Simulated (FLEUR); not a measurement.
# CrCuO2: parallel and opposed starts

Aim: find out whether CrCuO2 carries moments, and which collinear order costs least.

Calculated with FLEUR MaX-R8.1; PBE; all-electron FLAPW, Dirac cores, scalar-relativistic bands.

## 1. Starting point

It takes space group R-3m (No. 166, trigonal). The conventional cell has a = 2.973 Å, b = 2.973 Å, c = 17.100 Å, α = 90.00°, β = 90.00°, γ = 120.00°. Nearest to Cr lie 6 O at 1.99 Å. Nearest to Cu lie 2 O at 1.85 Å. Nearest to O lie 1 Cu at 1.85 Å and 3 Cr at 1.99 Å. Farther neighbours and most contacts between anions are not listed.

## 2. Order 1, typed as ferro ++

The parallel start comes first: it shows whether parallel moments hold.

inpgen writes inp.xml from crystal.txt; cutoffs, mixing, functional, smearing and local orbitals are then set in the file. The k list default-1 (kpts.xml, not shown) is a Γ-centred 8×8×8 mesh; where the ranks do not divide the number of points, some are split in two of half the weight. The seed on Cu dies away in this run, so the pattern is judged on the other seeded atoms.

Input file inp.xml:

```
<?xml version="1.0" encoding="UTF-8" standalone="no"?>
<fleurInput fleurInputVersion="0.39">
   <comment>
      CrCuO2
   </comment>
   <calculationSetup>
      <cutoffs Kmax="4.4" Gmax="13.2" GmaxXC="13.2" numbands="0"/>
      <scfLoop itmax="90" minDistance="0.00002" maxIterBroyd="40" imix="Anderson" alpha="0.05" precondParam="0.7" spinf="2.0" sdNocoIR="T"/>
      <coreElectrons ctail="T" frcor="F" kcrel="0" coretail_lmax="0"/>
      <xcFunctional name="pbe" relativisticCorrections="F"/>
      <magnetism jspins="2"/>
      <soc l_soc="F" theta="0.0" phi="0.0" spav="F"/>
      <expertModes spex="0" secvar="F"/>
      <geometryOptimization l_f="F" forcealpha="1.0" forcemix="BFGS" epsdisp="0.00001" epsforce="0.00001"/>
      <ldaU l_linMix="F" mixParam="0.05" spinf="1.0"/>
   </calculationSetup>
   <cell>
      <bzIntegration valenceElectrons="37.0" mode="hist" fermiSmearingEnergy="0.00110248">
         <kPointListSelection listName="default-1"/>
         <xi:include xmlns:xi="http://www.w3.org/2001/XInclude" href="kpts.xml"> </xi:include>
      </bzIntegration>
      <xi:include xmlns:xi="http://www.w3.org/2001/XInclude" href="sym.xml"> </xi:include>
      <bulkLattice scale="1.0">
         <bravaisMatrix>
            <row-1>    2.8094558294428196     1.6220400793972072    10.7714389102200006</row-1>
            <row-2>   -2.8094558294428196     1.6220400793972072    10.7714389102200006</row-2>
            <row-3>    0.0000000000000000    -3.2440801587944144    10.7714389102200006</row-3>
         </bravaisMatrix>
      </bulkLattice>
   </cell>
   <atomSpecies>
      <species name="Chromium (3.000" element="Cr" atomicNumber="24">
         <mtSphere radius="2.44" gridPoints="807" logIncrement="0.015"/>
         <atomicCutoffs lmax="10" lnonsphr="8"/>
         <electronConfig flipSpins="F">
            <coreConfig>(1s1/2) (2s1/2) (2p1/2) (2p3/2)</coreConfig>
            <valenceConfig>(3s1/2) (3p1/2) (3p3/2) (4s1/2) (3d3/2) (3d5/2)</valenceConfig>
            <stateOccupation state="(4s1/2)" spinUp="0.5" spinDown="0.5"/>
            <stateOccupation state="(3d3/2)" spinUp="1.0" spinDown="1.0"/>
            <stateOccupation state="(3d5/2)" spinUp="3.0" spinDown="0.0"/>
         </electronConfig>
         <energyParameters s="4" p="4" d="3" f="4"/>
         <lo type="SCLO" l="0" n="3" eDeriv="0"/>
         <lo type="SCLO" l="1" n="3" eDeriv="0"/>
      </species>
      <species name="Copper (Cu1.001" element="Cu" atomicNumber="29">
         <mtSphere radius="2.17" gridPoints="717" logIncrement="0.017"/>
         <atomicCutoffs lmax="8" lnonsphr="6"/>
         <electronConfig flipSpins="F">
            <coreConfig>(1s1/2) (2s1/2) (2p1/2) (2p3/2) (3s1/2) (3p1/2) (3p3/2)</coreConfig>
            <valenceConfig>(4s1/2) (3d3/2) (3d5/2)</valenceConfig>
            <stateOccupation state="(4s1/2)" spinUp="1.0" spinDown="0.0"/>
         </electronConfig>
         <energyParameters s="4" p="4" d="3" f="4"/>
      </species>
      <species name="Oxygen (O)" element="O" atomicNumber="8">
         <mtSphere radius="1.23" gridPoints="407" logIncrement="0.026"/>
         <atomicCutoffs lmax="6" lnonsphr="4"/>
         <electronConfig flipSpins="F">
            <coreConfig>(1s1/2)</coreConfig>
            <valenceConfig>(2s1/2) (2p1/2) (2p3/2)</valenceConfig>
            <stateOccupation state="(2p1/2)" spinUp="0.666667" spinDown="0.666667"/>
            <stateOccupation state="(2p3/2)" spinUp="1.333333" spinDown="1.333333"/>
         </electronConfig>
         <energyParameters s="2" p="2" d="3" f="4"/>
      </species>
   </atomSpecies>
   <atomGroups>
      <atomGroup species="Chromium (3.000">
         <relPos label="                   1">1.000/2.000 1.000/2.000 1.000/2.000</relPos>
         <force calculate="T" relaxXYZ="TTT"/>
      </atomGroup>
      <atomGroup species="Copper (Cu1.001">
         <relPos label="                   2">.0000000000 .0000000000 .0000000000</relPos>
         <force calculate="T" relaxXYZ="TTT"/>
      </atomGroup>
      <atomGroup species="Oxygen (O)">
         <relPos label="                   3">.1079200000 .1079200000 .1079200000</relPos>
         <relPos label="                   4">-.1079200000 -.1079200000 -.1079200000</relPos>
         <force calculate="T" relaxXYZ="TTT"/>
      </atomGroup>
   </atomGroups>
   <output dos="F" band="F" slice="F">
      <bandDOS minEnergy="-.5*Htr" maxEnergy="0.5*Htr" sigma="0.015" storeEVData="T"/>
      <plotting iplot="0" polar="F">
         <plot TwoD="T" vec1="  1.0  0.0  0.0" vec2="  0.0  1.0  0.0" vec3="  0.0  0.0  1.0" zero="  0.0  0.0  0.0" file="plot"/>
      </plotting>
      <moessbauerParams electricFieldGradient="F" isomerShift="F" coreHyperfine="F" valenceHyperfine="F"/>
   </output>
</fleurInput>
```

Input file crystal.txt:

```
CrCuO2
&input film=F cartesian=F /
1.48670000000  0.85834664520  5.70000000000
-1.48670000000  0.85834664520  5.70000000000
0.00000000000  -1.71669329040  5.70000000000
1.8897261246
1.0 1.0 1.0

4
24 0.50000000000  0.50000000000  0.50000000000 : 3.000
29 0.00000000000  0.00000000000  0.00000000000 : 1.001
8 0.10792000000  0.10792000000  0.10792000000
8 0.89208000000  0.89208000000  0.89208000000

&kpt div1=8 div2=8 div3=8 gamma=T /
```

Started as:

```bash
$ OMP_NUM_THREADS=1 inpgen -f crystal.txt > inpgen.log  # inp.xml is then edited as shown
$ OMP_NUM_THREADS=1 mpirun -n 4 fleur_MPI > fleur.log
```

Output:

```text
Welcome to FLEUR        (www.flapw.de)
      MaX-Release 8.1          (www.max-centre.eu)

 ========== k-point set info ==========
 Selected k-point list: default-1
 k-point list type: mesh
 0 x 0 x 0
 Number of k points: 68

 ------------Calculation Setup---------------------------
 Number of MPI-tasks      :            4
 Number of PE/node        :            4
 Number of OMP-threads    :            1
 k-points in parallel     :            4
 pe's per k-point         :            1
 No of k-point loops      :           17
 Eigenvalue solver        :       lapack
 Number of basis functions:          456
 Approximate size of matrices (H+S) per k-point:         0.003 GB
 --------------------------------------------------------
 Iteration:     1   Distance:      43.01570350 me/bohr^3
 Iteration:     2   Distance:      35.77765594 me/bohr^3
 Iteration:     3   Distance:      18.49861576 me/bohr^3
 Iteration:     4   Distance:      13.85302579 me/bohr^3
 Iteration:     5   Distance:      15.61267584 me/bohr^3
 Iteration:     6   Distance:      10.72336434 me/bohr^3
 Iteration:     7   Distance:       4.34091386 me/bohr^3
 Iteration:     8   Distance:       3.08876585 me/bohr^3
 Iteration:     9   Distance:       1.12844525 me/bohr^3
 Iteration:    10   Distance:       1.22552661 me/bohr^3
 Iteration:    11   Distance:       0.59230968 me/bohr^3
 Iteration:    12   Distance:       0.31726402 me/bohr^3
 Iteration:    13   Distance:       0.08898927 me/bohr^3
 Iteration:    14   Distance:       0.09550465 me/bohr^3
 Iteration:    15   Distance:       0.01784386 me/bohr^3
 Iteration:    16   Distance:       0.01321241 me/bohr^3
 Iteration:    17   Distance:       0.00177767 me/bohr^3
 Iteration:    18   Distance:       0.00133824 me/bohr^3
 Iteration:    19   Distance:       0.00034170 me/bohr^3
 Iteration:    20   Distance:       0.00012356 me/bohr^3
 Iteration:    21   Distance:       0.00006013 me/bohr^3
 Iteration:    22   Distance:       0.00001471 me/bohr^3

 ********************************************************************
 Run finished successfully
 Stop message:
   all done
 ********************************************************************

--- out.xml (last complete iteration) ---
<iteration numberForCurrentRun="   22" overallNumber="   22">
         [... left out ...]
         <bandgap value="1.1114186625" units="eV"/>
         <sumValenceSingleParticleEnergies value="-10.0964157632" units="Htr"/>
         <FermiEnergy value="0.2883437641" units="Htr"/>
         <valenceDensity>
            <mtCharges spin="1">
               <mtCharge atomType="1" total="8.0231920" s="1.1751797" p="3.2535048" d="3.4675589" f="0.0880771"/>
               <mtCharge atomType="2" total="4.9071816" s="0.1911630" p="0.1286366" d="4.5610677" f="0.0183876"/>
               <mtCharge atomType="3" total="1.9092081" s="0.5923232" p="1.3135073" d="0.0030145" f="0.0003134"/>
            </mtCharges>
            <mtCharges spin="2">
               <mtCharge atomType="1" total="5.1839660" s="1.1482363" p="3.2318250" d="0.6804076" f="0.0837004"/>
               <mtCharge atomType="2" total="4.8789256" s="0.1742670" p="0.1212506" d="4.5581204" f="0.0175987"/>
               <mtCharge atomType="3" total="1.9066366" s="0.5928846" p="1.3119955" d="0.0015671" f="0.0001588"/>
            </mtCharges>
            <spinDependentCharge spin="1" total="20.0000000" interstitial="3.2512103" mtSpheres="16.7487897"/>
            <spinDependentCharge spin="2" total="17.0000000" interstitial="3.1238352" mtSpheres="13.8761648"/>
            <totalCharge value="37.0000000000"/>
         </valenceDensity>
         [... left out ...]
         <allElectronCharges>
            <spinDependentCharge spin="1" total="36.0000000" interstitial="3.2552626" mtSpheres="32.7447374"/>
            <spinDependentCharge spin="2" total="33.0000000" interstitial="3.1278783" mtSpheres="29.8721217"/>
            <totalCharge value="68.9999999801"/>
         </allElectronCharges>
         <magneticMomentsInMTSpheres units="muBohr">
            <globalMagMoment atomType="1" vec="0.00000   0.00000   2.83923"/>
            <localMagMoment atomType="1" vec="0.00000   0.00000   2.83923"/>
            <globalMagMoment atomType="2" vec="0.00000   0.00000   0.02825"/>
            <localMagMoment atomType="2" vec="0.00000   0.00000   0.02825"/>
            <globalMagMoment atomType="3" vec="0.00000   0.00000   0.00257"/>
            <localMagMoment atomType="3" vec="0.00000   0.00000   0.00257"/>
         </magneticMomentsInMTSpheres>
         <moessbauerParams unitsHFF="kG" unitsIS="e/bohr^3" unitsEFG="Htr/bohr^2">
         </moessbauerParams>
         <totalEnergy value="    -2856.4329891499" units="Htr">
            <sumOfEigenvalues value="    -1632.8454731525">
               <coreElectrons value="-1622.7490573893"/>
               <valenceElectrons value="-10.0964157632"/>
            </sumOfEigenvalues>
            <densityCoulombPotentialIntegral value="-4356.2224783689"/>
            <densityEffectivePotentialIntegral value="-4529.4414734179"/>
            <chargeDenXCDenIntegral value="-133.5631458617"/>
            <FockExchangeEnergyValence value="0.0000000000"/>
            <FockExchangeEnergyCore value="0.0000000000"/>
            <atomTypeDependentContributions atomType="1">
               <electronNucleiInteractionDifferentMTs value="1252.2634142010"/>
               <MadelungTerm value="-6.8041867652"/>
            </atomTypeDependentContributions>
            <atomTypeDependentContributions atomType="2">
               <electronNucleiInteractionDifferentMTs value="1988.2640974413"/>
               <MadelungTerm value="-11.9425199868"/>
            </atomTypeDependentContributions>
            <atomTypeDependentContributions atomType="3">
               <electronNucleiInteractionDifferentMTs value="168.3023291502"/>
               <MadelungTerm value="-13.7780568247"/>
            </atomTypeDependentContributions>
            <tkbTimesEntropy value="0.0000000000"/>
            <freeEnergy value="-2856.4329891499"/>
            <extrapolationTo0K value="-2856.4329891499"/>
         </totalEnergy>
         <densityConvergence units="me/bohr^3">
            <chargeDensity spin="1" distance="0.0000051666"/>
            <chargeDensity spin="2" distance="0.0000105844"/>
            <overallChargeDensity distance="0.0000147120"/>
            <spinDensity distance="0.0000078103"/>
         </densityConvergence>
      </iteration>
```

The job ended after 2.4 min (4 MPI ranks of Arm Neoverse N1, shared host; peak memory 0.32 GiB).

Spin moment in the muffin-tin sphere by atom:

```
atom  spin moment in the muffin-tin sphere (μB)
 Cr1                                       2.84
 Cu2                                       0.03
  O3                                       0.00
  O4                                       0.00
```

Numbers from this step:

* free energy: -77727.5014 eV
* program's band gap on this mesh (in a metal only a level spacing): 1.111 eV
* magnetization: 3 μB
* final state: ferromagnetic

After 22 cycles the largest moment stands at 2.84 μB.

[end of part 1 of 4]

[Logs and program files are shortened in this print: banners, set-up blocks, solver, clock and traceback lines can be left out without a mark of their own.]

[Logs are printed without paths, hosts, clocks, repeated set-up lines and the standing remarks that a program may print on its own settings, such as how far it seeks lower states.]

[Hosts, paths, dates, database ids (printed as entryN), source tags and the programs' standing remarks are cut or masked in the printed files.]

[Where a cell is said to come from a database of computed structures, the database is the Materials Project.]
